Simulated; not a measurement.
## Preparing VCrO4 (Cmcm) as a host crystal

Aim: the runs on the perfect crystal VCrO4 (Cmcm) that a defect calculation needs first.

Method: plane-wave PAW DFPT, PBEsol+U; dielectric tensors, Born charges and zone-centre modes of the host; PAW set soft_1.

## 1. Starting point

The structure is orthorhombic, space group Cmcm (No. 63). Conventional cell: a = 5.559 Å, b = 8.274 Å, c = 6.041 Å, α = 90.00°, β = 90.00°, γ = 90.00°. V has 4 O at 1.66 to 1.79 Å nearest. Nearest to Cr lie 6 O at 1.96 to 2.00 Å. Nearest to O lie 1 V at 1.79 Å and 2 Cr at 2.00 Å. O has 1 V at 1.66 Å and 1 Cr at 1.96 Å nearest. Farther neighbours and most contacts between anions are not listed.

## 2. Dielectric tensors of the host

The response to a uniform electric field gives the electronic dielectric tensor.

Input file eps/input.yaml:

```yaml
crystal:
  lattice:
    - [2.7796848636, -4.1370543211, 1.576e-07]
    - [2.7796848636, 4.1370543211, -1.576e-07]
    - [0.0, -2.307e-07, 6.0410805089]
  atoms:
    - { symbol: V, position: [0.6444791811, 0.3555208189, 0.7500000641] }
    - { symbol: V, position: [0.3555208189, 0.6444791811, 0.2499999359] }
    - { symbol: Cr, position: [0.0, 0.0, 0.0], spin: 3.0 }
    - { symbol: Cr, position: [0.0, 0.0, 0.5], spin: -3.0 }
    - { symbol: O, position: [0.7434969822, 0.7870309795, 0.2499999794] }
    - { symbol: O, position: [0.2565030178, 0.2129690205, 0.7500000206] }
    - { symbol: O, position: [0.7870309795, 0.7434969822, 0.7500000206] }
    - { symbol: O, position: [0.2129690205, 0.2565030178, 0.2499999794] }
    - { symbol: O, position: [0.2359728884, 0.7640271116, 0.4697622443] }
    - { symbol: O, position: [0.7640270253, 0.2359729747, 0.9697623843] }
    - { symbol: O, position: [0.7640271116, 0.2359728884, 0.5302377557] }
    - { symbol: O, position: [0.2359729747, 0.7640270253, 0.0302376157] }
magnetization:
  spin_polarized: true
  initial_magnetization: 0
  spin_locking: { lock_magnetization: hard }
basis:
  ecutwfc: 420
hamiltonian:
  xc: pbesol
  hubbard:
    sites: [{ species: V, l: d, u_eff: 4.0 }, { species: Cr, l: d, u_eff: 4.0 }]
    projectors: ortho-atomic
  pseudopotentials: { kind: paw, paw: { folder: soft_1 }, xc_functional: pbe }
kpoints:
  mp_grid: { grid: [5, 5, 4] }
scf:
  occupations: { method: fixed }
  max_iter: 100
phonons:
  method: dfpt
  dielectric: true
  rigid_motions: translations
```

Run with:

```bash
$ dft run input.yaml --threads 4 --pin off --max-ram 9420MiB --backend cpu --events-out ev --progress --plain --runs-dir out
```

Numbers of over 12 decimals in the logs are rounded to 6 here.

Log:

```text
[... repeated set-up lines and file paths are left out, and long positions are rounded to six places ...]
Engine: dft, aarch64-unknown-linux-gnu
Pseudopotentials: kind: paw
Pseudopotential: V, paw, valence charge 13, recommended cutoff 420 eV (normal), soft_1/V.paw
Pseudopotential: Cr, paw, valence charge 14, recommended cutoff 420 eV (normal), soft_1/Cr.paw
Pseudopotential: O, paw, valence charge 6, recommended cutoff 420 eV (normal), soft_1/O.paw
Functional definition: PBEsol
  exchange = pbesol_x
  correlation = pbesol_c
Crystal: 12 atoms, lattice volume = 138.941 Å³
Basis set: ecut = 420 eV, 2725 PW (Γ), exchange–correlation on 72×72×90 points (8 copies of the dense FFT grid, shifted against one another)
Bands: 63, of which v1, the nominal top of the filled ones, is band 51 counted from 1 (50 counted from 0)
Symmetry: 4 space group operations
Space group: C2/m (ITA 12), of the structure as read, at distance tolerance 5.2e-5 Å
Magnetic group: BNS 63.463 (UNI 561), of the structure as read, at distance tolerance 5.2e-5 Å
k-points: 33 of 100
Non-local potential: V, projectors of the file, l = 0: 3, l = 1: 2, l = 2: 3, l = 3: 1
Non-local potential: Cr, projectors of the file, l = 0: 3, l = 1: 2, l = 2: 3, l = 3: 1
Non-local potential: O, projectors of the file, l = 0: 2, l = 1: 2, l = 2: 1
PAW form: soft (Blöchl's): semilocal exchange-correlation on the pseudo side does not see the compensation charge
PAW frozen core: V, regenerated for the run's functional, and the local potential with it (the file was generated under x = pbe(κ = 0.804, μ = 0.219515), c = pbe(β = 0.066725))
PAW frozen core: Cr, regenerated for the run's functional, and the local potential with it (the file was generated under x = pbe(κ = 0.804, μ = 0.219515), c = pbe(β = 0.066725))
PAW frozen core: O, regenerated for the run's functional, and the local potential with it (the file was generated under x = pbe(κ = 0.804, μ = 0.219515), c = pbe(β = 0.066725))
PAW one-centre angular grid: V, 590 points (default); XC on 64 Gauss nodes
PAW one-centre angular grid: Cr, 590 points (default); XC on 64 Gauss nodes
PAW one-centre angular grid: O, 110 points (default); XC on 64 Gauss nodes
Initial density: superposition of atomic densities (chi_scale 0.1, normalization cell, long waves kept (reshape's long-wave potential 0.02 eV rms))
Starting moments: Σ|m| = 6 μB on 2 of 12 sites
Starting magnetic order: altermagnet, d-wave, planar spin-momentum locking; spin-degenerate planes through Γ normal to [0 0 1], [1 -1 0] of the run's lattice
Initial wavefunctions: pseudopotential atomic-orbital guess
Functional: x = pbesol(κ = 0.804, μ = 0.123457), c = pbesol(β = 0.046)
SCF 1 converged in 12 iterations: F = -16948.479908 eV  dr2 = 4.52e-8
  greatest PAW one-centre occupation: 1.000 electrons in one spin orbital (limit 2), on the Cr atom at site 3 (counted from 0), in its partial waves of l = 0
a single point of the input's cell can leave the moments in the input for a lower state (scf.lower_state_search): this run first made a single point of its cell. [...]
k-points: 51 of 100 (irreducible under 1 space group operation, time reversal used)
Initial density: read from a saved state, or passed on in memory by an earlier SCF of this step, an earlier step, the calling program or the single point that the run made first
Starting moments: Σ|m| = 6 μB on 2 of 12 sites; this step starts from the density that it was given
iter 1 solved again at ethr=9.30e-8 eV; its pass at ethr=3.10e-3 eV (dr2=9.48e-5 eV) is discarded
SCF iter   1: F=—  HF=-16948.479910 eV  |F-HF|=—  |Δ(HF+E_count)|=         —  Δρ=3.07e-6 (↑3.07e-6 ↓2.76e-6)  dr2=4.45e-8  dr2_m=2.71e-10  M=0.000 μB ∫|m|=6.417 μB  β_m=0.30  ethr=9.30e-8  ⟨swp⟩=3.6  Hψ=34561  notcnv=0  defer=1020
preconditioner: auto → Resta (q_TF=auto, 2.591 Å⁻¹)  ε∞=8.1  [insulator: Δε(μ)=2.607 eV  Ē_g=9.917 eV  n_scr=44 (ndim 8)  ℏωp=26.4 eV  f_vac=0.084  ε∞_Penn≈8.1]
spin=Collinear: Resta preconditioning applied to the charge; magnetization (m = ρ↑ − ρ↓) channel mixes plain (no charge-response kernel on spin).
SCF iter   2: F=—  HF=-16948.479908 eV  |F-HF|=—  |Δ(HF+E_count)|=   1.68e-6  Δρ=1.65e-6 (↑1.65e-6 ↓1.51e-6)  dr2=1.67e-8  dr2_m=2.50e-10  M=0.000 μB ∫|m|=6.417 μB  β_m=0.44  ethr=4.37e-11  ⟨swp⟩=2.8  Hψ=11633  notcnv=0  defer=642
SCF iter   3: F=—  HF=-16948.479908 eV  |F-HF|=—  |Δ(HF+E_count)|=   9.82e-9  Δρ=9.69e-7 (↑9.69e-7 ↓9.25e-7)  dr2=6.85e-9  dr2_m=9.11e-11  M=0.000 μB ∫|m|=6.417 μB  β_m=0.63  ethr=1.63e-11  ⟨swp⟩=2.4  Hψ=7749  notcnv=0  defer=642
SCF iter   4: F=—  HF=-16948.479908 eV  |F-HF|=—  |Δ(HF+E_count)|=   8.12e-9  Δρ=6.01e-7 (↑6.01e-7 ↓5.55e-7)  dr2=2.60e-9  dr2_m=1.33e-11  M=0.000 μB ∫|m|=6.417 μB  β_m=0.60  ethr=6.71e-12  ⟨swp⟩=2.0  Hψ=8571  notcnv=0  defer=642
SCF iter   5: F=—  HF=-16948.479908 eV  |F-HF|=—  |Δ(HF+E_count)|=  9.28e-10  Δρ=3.74e-7 (↑3.74e-7 ↓3.62e-7)  dr2=8.18e-10  dr2_m=1.65e-12  M=0.000 μB ∫|m|=6.417 μB  β_m=0.54  ethr=2.55e-12  ⟨swp⟩=2.0  Hψ=8529  notcnv=0  defer=642
SCF iter   6: F=-16948.479908 eV  HF=-16948.479908 eV  |F-HF|=1.46e-11  |Δ(HF+E_count)|=    0.00e0  Δρ=1.08e-7 (↑1.08e-7 ↓9.20e-8)  dr2=6.27e-11  dr2_m=2.88e-12  M=0.000 μB ∫|m|=6.417 μB  ethr=1.00e-12  ⟨swp⟩=10.6  Hψ=35320  notcnv=0
SCF 2 converged in 6 iterations: F = -16948.479908 eV  dr2 = 6.27e-11
NSCF: frozen V_eff on 8 k-points
NSCF: frozen V_eff on 8 k-points
[...]
DFPT response loops at q = (0, 0, 0) (fractional): preconditioner auto → Resta (q_TF=auto, 2.591 Å⁻¹)  ε∞=4.8 (no band partly filled); β = 1.00, the filter's whole step (`scf.mixing.beta` (0.30) is not read by the response loops at its default; [...]
DFPT response loops at Γ: preconditioner auto → Resta (q_TF=auto, 2.591 Å⁻¹)  ε∞=4.8 (no band partly filled); β = 1.00, the filter's whole step (`scf.mixing.beta` (0.30) is not read by the response loops at its default; [...]
── the response to a field inside a basis, on 6×6×4 k-points: an SCF that follows is theirs, and a resumed run solves both again ──
Bands: 52, of which v1, the nominal top of the filled ones, is band 51 counted from 1 (50 counted from 0)
k-points: 42 of 144
Initial density: handed on by an earlier stage of this run
Initial wavefunctions: pseudopotential atomic-orbital guess (no wavefunctions were taken with the density)
Eigensolver: Dense (84 Hₖ)
SCF iter   1: F=—  HF=-16948.288003 eV  |F-HF|=—  |Δ(HF+E_count)|=         —  Δρ=2.77e-4 (↑2.77e-4 ↓2.74e-4)  dr2=1.00e-4  dr2_m=9.31e-6  M=0.000 μB ∫|m|=6.418 μB  β_m=0.30  ethr=1.00e-1
SCF iter   2: F=—  HF=-16948.288045 eV  |F-HF|=—  |Δ(HF+E_count)|=   4.22e-5  Δρ=1.94e-4 (↑1.94e-4 ↓1.93e-4)  dr2=5.72e-5  dr2_m=4.83e-6  M=0.000 μB ∫|m|=6.419 μB  β_m=0.58  ethr=9.85e-8
SCF iter   3: F=—  HF=-16948.288093 eV  |F-HF|=—  |Δ(HF+E_count)|=   4.79e-5  Δρ=9.33e-5 (↑9.33e-5 ↓9.18e-5)  dr2=2.62e-5  dr2_m=4.79e-7  M=0.000 μB ∫|m|=6.419 μB  β_m=0.58  ethr=5.60e-8
SCF iter   4: F=—  HF=-16948.288097 eV  |F-HF|=—  |Δ(HF+E_count)|=   4.32e-6  Δρ=2.34e-5 (↑2.34e-5 ↓2.31e-5)  dr2=2.45e-6  dr2_m=3.57e-8  M=0.000 μB ∫|m|=6.419 μB  β_m=0.57  ethr=2.57e-8
SCF iter   5: F=—  HF=-16948.288098 eV  |F-HF|=—  |Δ(HF+E_count)|=   2.18e-7  Δρ=1.13e-5 (↑1.12e-5 ↓1.13e-5)  dr2=8.49e-7  dr2_m=7.00e-9  M=0.000 μB ∫|m|=6.419 μB  β_m=0.73  ethr=2.40e-9
SCF iter   6: F=—  HF=-16948.288098 eV  |F-HF|=—  |Δ(HF+E_count)|=   2.77e-7  Δρ=4.32e-6 (↑4.22e-6 ↓4.32e-6)  dr2=1.43e-7  dr2_m=1.13e-9  M=0.000 μB ∫|m|=6.419 μB  β_m=0.76  ethr=8.32e-10
SCF iter   7: F=-16948.288098 eV  HF=-16948.288098 eV  |F-HF|=6.83e-9  |Δ(HF+E_count)|=   4.63e-8  Δρ=1.93e-6 (↑1.87e-6 ↓1.93e-6)  dr2=2.28e-8  dr2_m=7.35e-11  M=0.000 μB ∫|m|=6.419 μB  ethr=1.40e-10
SCF 1 converged in 7 iterations: F = -16948.288098 eV  dr2 = 2.28e-8
DFPT response loops at Γ: mixed as the last ones told, above
SCF converged after 6 iterations
Stability checked in part: among states of this total moment the steps that led to this state did not find it unstable. No probe was made; neither looks for a lower state of another moment (fixed_total_moment; see scf.lower_state_search)
Magnetization: 0.0000 μB (51.0000 up, 51.0000 down)
Absolute magnetization: 6.4450 μB (∫|ρ↑−ρ↓|, with the PAW one-centre terms)
Spin contamination: 3.0542 ħ² per cell (⟨S²⟩ above its minimum at these occupations)
Per-site moments (μB) at R_I (Å): [(-1.1935045266202755e-7, 0.682927), (-1.1935045258760461e-7, 0.682927), (2.418358, 0.808909), [... 9 left out ...]
Free energy (F): -16948.479908 eV
Harris-Foulkes:  -16948.479908 eV  (|F-HF|=1.46e-11)
Internal energy: -16948.479908 eV  (E = F + TS)
E sigma→0 (E₀):  -16948.479908 eV
Fermi energy:    6.730220 (↑ 6.730219, ↓ 6.730220) eV
--- Per-component energies (eV) ---
  E_band       = -1225.760001
  E_kinetic    = 2520.282718
  E_local      = -9631.114217  (includes V_loc(G=0)·N_el)
  E_nonlocal   = 673.186620
  E_hartree    = 3906.854184
  E_xc         = -1016.341557
  E_vxc        = -1299.359712  (∫ρ·V_xc dr)
  E_hubbard    = 12.939834  (on-site DFT+U / exact-exchange correction)
  E_vhub       = -3.926625  (the Hubbard potential's part of the band-sum identity)
  E_paw        = -5830.077882  (= ΣΔE_a)
  E_vpaw       = -1298.547005  (= ΣTr[D̂ρ^β])
  E_aug_tail   = 0.009903  (compensation charges beyond the density's cutoff)
  E_ewald      = -7585.121172
  E_core_change = 0.901661  (= ΣΔE_core)
  E_smearing   = -0.000000  (= −TS)
  E_closure    = 0.000000  (closes the sum)
  Σ components = -16948.479908   (vs F -16948.479908, Δ=0.00e0)
--- Band table (eV; the first three rows and the last of 102) ---
  k-point 0 ↑: bands = ["-65.1950", "-62.1810", "-57.6397", "-57.6393", [... 55 left out ...] "11.5183", "11.7808", "11.9423", "12.0891"]
  k-point 1 ↑: bands = ["-65.1955", "-62.1806", "-57.6396", "-57.6393", [... 55 left out ...] "11.4720", "11.8433", "11.9363", "12.0505"]
  [... further k-points left out ...]
Occupation matrices written to <dir>
--- Phonons (Γ-DFPT): 18 representative perturbations + reference (Σ response iterations 128) ---
  k mesh reduced under 1 symmetry operation, with k and −k counted as one. Each operation leaves every solved perturbation unchanged. A smaller set is not considered because the run has a Hubbard term
  ASR residual: 1.381e-4 → 0.000e0 eV/Å²; symmetrization residual: 2.216e-6 eV/Å²
  ASR residual per site (eV/Å²): 1.38e-4 1.38e-4 4.25e-5 4.33e-5 4.27e-5 4.27e-5 4.27e-5 4.27e-5 1.45e-5 3.54e-5 1.45e-5 3.54e-5
  Γ frequencies (cm⁻¹): 0.00 0.00 0.00 159.54 183.47 189.92 219.44 230.55 244.23 245.10 260.23 267.46 291.16 324.86 328.05 350.14 367.90 384.99 388.04 409.64 413.45 417.04 417.20 441.25 441.37 452.60 466.47 489.24 652.33 683.15 709.51 755.94 846.03 924.29 [...]
  ε∞ (high-frequency dielectric tensor):
        5.363246     0.000000     0.000000
        0.000000     5.403111    -0.000034
        0.000000    -0.000034     4.980817
  ε⁰ (static dielectric tensor: ions relaxed, cell fixed):
       10.133741    -0.000000     0.000000
       -0.000000     9.592613     0.000207
        0.000000     0.000207     8.313542
  ε⁰ − ε∞ (ionic part):
        4.770495    -0.000000     0.000000
       -0.000000     4.189502     0.000240
        0.000000     0.000240     3.332725
  softest optical mode at Γ: 159.54 cm⁻¹; the repairs (sum rule, projections) moved no ω² at Γ by more than (1.69 cm⁻¹)²
  Born effective charges Z* (e; rows j = field, columns β = displacement):
    site 0:
         4.77222   -0.00000    0.00000
         0.00000    4.34990   -0.00050
         0.00000   -0.00015    3.66633
    site 1:
         4.77222    0.00000    0.00000
         0.00000    4.34990   -0.00050
         0.00000   -0.00015    3.66633
    site 2:
         3.29310    0.00000    0.00000
         0.00000    3.58490    1.29773
         0.00000   -0.84817    3.63477
    site 3:
         3.29565    0.00000    0.00000
         0.00000    3.58469   -1.29684
         0.00000    0.84858    3.63434
    site 4:
        -3.42875    1.40521    0.00015
         1.64470   -1.55184   -0.00002
        -0.00046   -0.00008   -1.73796
    site 5:
        -3.42875    1.40521    0.00015
         1.64470   -1.55184   -0.00002
        -0.00046   -0.00008   -1.73796
    site 6:
        -3.42875   -1.40521   -0.00015
        -1.64470   -1.55184   -0.00002
         0.00046   -0.00008   -1.73796
    site 7:
        -3.42875   -1.40521   -0.00015
        -1.64470   -1.55184   -0.00002
         0.00046   -0.00008   -1.73796
    site 8:
        -0.60489    0.00000    0.00000
         0.00000   -2.41577   -1.17289
         0.00000   -1.54663   -1.91236
    site 9:
        -0.60420    0.00000    0.00000
         0.00000   -2.41523    1.17299
         0.00000    1.54674   -1.91261
    site 10:
        -0.60489    0.00000    0.00000
[...]
site 11:
[...]
Z* charge neutrality: 1.348e-2 e pre-enforcement
  solved inside a basis spanned on kpoints, on 6×6×4 k-points, its susceptibility summed on 8×8×6: ε∞ is read to err by 2.0e-2, Z* by 2.0e-2 e (field_mesh: kpoints solves on kpoints); Z* is corrected for what the basis lacks
  optical modes at Γ without the LO–TO term, one row a degenerate level:
      ω (cm⁻¹)  modes    IR ((D/Å)²/amu)
[...]
optical modes at Γ + LO–TO along q̂ = [1.0000, 0.0000, 0.0000]:
      ω (cm⁻¹)  modes    IR ((D/Å)²/amu)
[...]
optical modes at Γ + LO–TO along q̂ = [0.0000, 1.0000, 0.0000]:
      ω (cm⁻¹)  modes    IR ((D/Å)²/amu)
[...]
optical modes at Γ + LO–TO along q̂ = [0.0000, 0.0000, 1.0000]:
      ω (cm⁻¹)  modes    IR ((D/Å)²/amu)
[...]
441.37      1             0.0000
        452.60      1            22.0171
        489.24      1             0.0000
        523.22      1            13.9674
        652.33      1            99.8006
        683.15      1             0.0000
        709.51      1            42.1962
        755.94      1             0.0000
        924.29      1            31.9430
        931.86      1             0.0000
        931.93      1             0.0000
        942.94      1            62.0021
```

The job ended after 20 min (4 threads of Arm Neoverse V1, shared host; peak memory 6.5 GiB; 73 min of CPU time).

The column dr2 measures how far the density is from self-consistency, as an energy; F and HF (Harris–Foulkes) agree once it is small.

This step gave:

```
integral of the absolute spin density : 6.445 μB
spin contamination                    : 3.054
```

Electronic dielectric tensor:

```
5.36 0.00 0.00
0.00 5.40 0.00
0.00 0.00 4.98
```

Static dielectric tensor:

```
10.13  0.00  0.00
 0.00  9.59  0.00
 0.00  0.00  8.31
```

Site moment by atom:

```csv
atom,site moment (μB)
V1,0.00
V2,0.00
Cr3,2.42
Cr4,-2.42
O5,0.00
O6,0.00
O7,0.00
O8,0.00
O9,0.03
O10,-0.03
O11,0.03
O12,-0.03
```

The principal values of the electronic dielectric tensor are 4.98, 5.36 and 5.40. The principal values of the static dielectric tensor are 8.31, 9.59 and 10.13.

## 3. Summary of results

```
electronic dielectric constant : principal values (4.98, 5.36, 5.40)
static dielectric constant     : principal values (8.31, 9.59, 10.13)
```

**Reading.** The k-mesh can miss the band edges, so this gap is an upper bound at this level. All at zero temperature.

[Logs are printed without paths, hosts, clocks, repeated set-up lines and the standing remarks that a program may print on its own settings, such as how far it seeks lower states.]

[Hosts, paths, dates, database ids (printed as entryN), source tags and the programs' standing remarks are cut or masked in the printed files.]

[Runs of the host that timed out are not shown.]

[For some hosts the program warned that the k-mesh of the response run may be too coarse for force constants and the static dielectric constant; such warnings are not always shown.]
